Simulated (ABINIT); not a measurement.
Related calculations, starting from AlN (F-43m).

It takes space group F-43m (No. 216, cubic). The conventional cell has a = 4.368 Å, b = 4.368 Å, c = 4.368 Å, α = 90.00°, β = 90.00°, γ = 90.00°. Al has 4 N at 1.89 Å nearest. N has 4 Al at 1.89 Å nearest. Farther neighbours and most contacts between anions are not listed.

```xyz
2
Lattice="0.0000 2.1840 2.1840 2.1840 0.0000 2.1840 2.1840 2.1840 0.0000" Properties=species:S:1:pos:R:3 pbc="T T T"
Al    0.0000    0.0000    0.0000
N     3.2760    3.2760    3.2760
```

The cell and positions are those that the Materials Project relaxed with its own functionals (PBE, PBE+U or r2SCAN), kept fixed. This is not the form that AlN usually takes at ambient conditions.

One G0W0 run on LDA (8×8×8 mesh, 118 bands, screening to 244.9 eV, Godby-Needs plasmon pole) corrected all points of the mesh. The rows give the highest filled level at some of them and its correction, each set counted from its own valence top. Program: ABINIT 10.8.3.

```csv
k point,LDA level (eV),correction (eV)
"(-0.250, 0.500, 0.250)",-2.73,-0.258
"(0.500, 0.500, 0.000)",-1.796,-0.221
"(-0.250, 0.375, 0.125)",-1.493,-0.171
"(0.375, 0.125, 0.000)",-0.7517,-0.104
"(-0.250, 0.250, 0.000)",-0.5318,-0.077
"(-0.250, 0.125, 0.000)",-0.2325,-0.038
```

Q: Fit the values against the LDA level by a straight line and predict the withheld point, (-0.375, 0.250, 0.125) (LDA level = -1.134). How good is the prediction?

Least squares: the means are x = -1.256 and y = -0.145 eV; Σ(x − x̄)(y − ȳ) = 0.3937 and Σ(x − x̄)² = 4.346, so the slope is 0.09058.

correction: -0.031 +0.0906 x eV, with an r.m.s. residual of 0.015 eV. It predicts -0.134 eV; the run gave -0.140 eV, a miss of −0.006 eV, 3 % of the range of the series. The prediction is good.

A rigid shift has slope zero. Here the highest filled band is stretched by 9.1 %, and over these points the correction spans 0.22 eV.

Limits: not at the basis limit.

Wall times in the study that this comes from, which may hold more runs than are used here (ABINIT, LDA, AlN, 2 atoms, k-mesh 8×8×8, cutoff 36 Ha), all on 4 MPI ranks of Arm Neoverse V1, shared host:

| run | bands | screening cutoff | frequencies | wall time |
| --- | --- | --- | --- | --- |
| SCF | – | – | – | 4.4 s |
| states at fixed density | 126 | – | – | 23 s |
| screening | 118 | 9 Ha | plasmon pole | 3.8 min |
| G0W0 self-energy | 118 | 9 Ha | plasmon pole | 56 min |

Each time is that of one step. Some steps read the files of earlier runs, which need not all be listed here.

[Paths, hosts, dates, memory and timing lines, banners, echoed tables and standing remarks are left out of the program output.]

[Logs are printed without paths, hosts, clocks, repeated set-up lines and the standing remarks that a program may print on its own settings, such as how far it seeks lower states.]

[Runs of the session that timed out or met a known fault of the program may be left out.]

[Hosts, paths, dates, database ids (printed as entryN), source tags and the programs' standing remarks are cut or masked in the printed files.]

[G0W0 gaps are taken among the corrected bands and points alone; a level outside them can change the order at an edge.]

[Where the unnamed code stands beside ABINIT at settings called matched, ABINIT's density can come from a denser mesh and the files from another edition; pairs whose starting gaps differed by over 0.03 eV were left out, so agreement reads better than it is.]
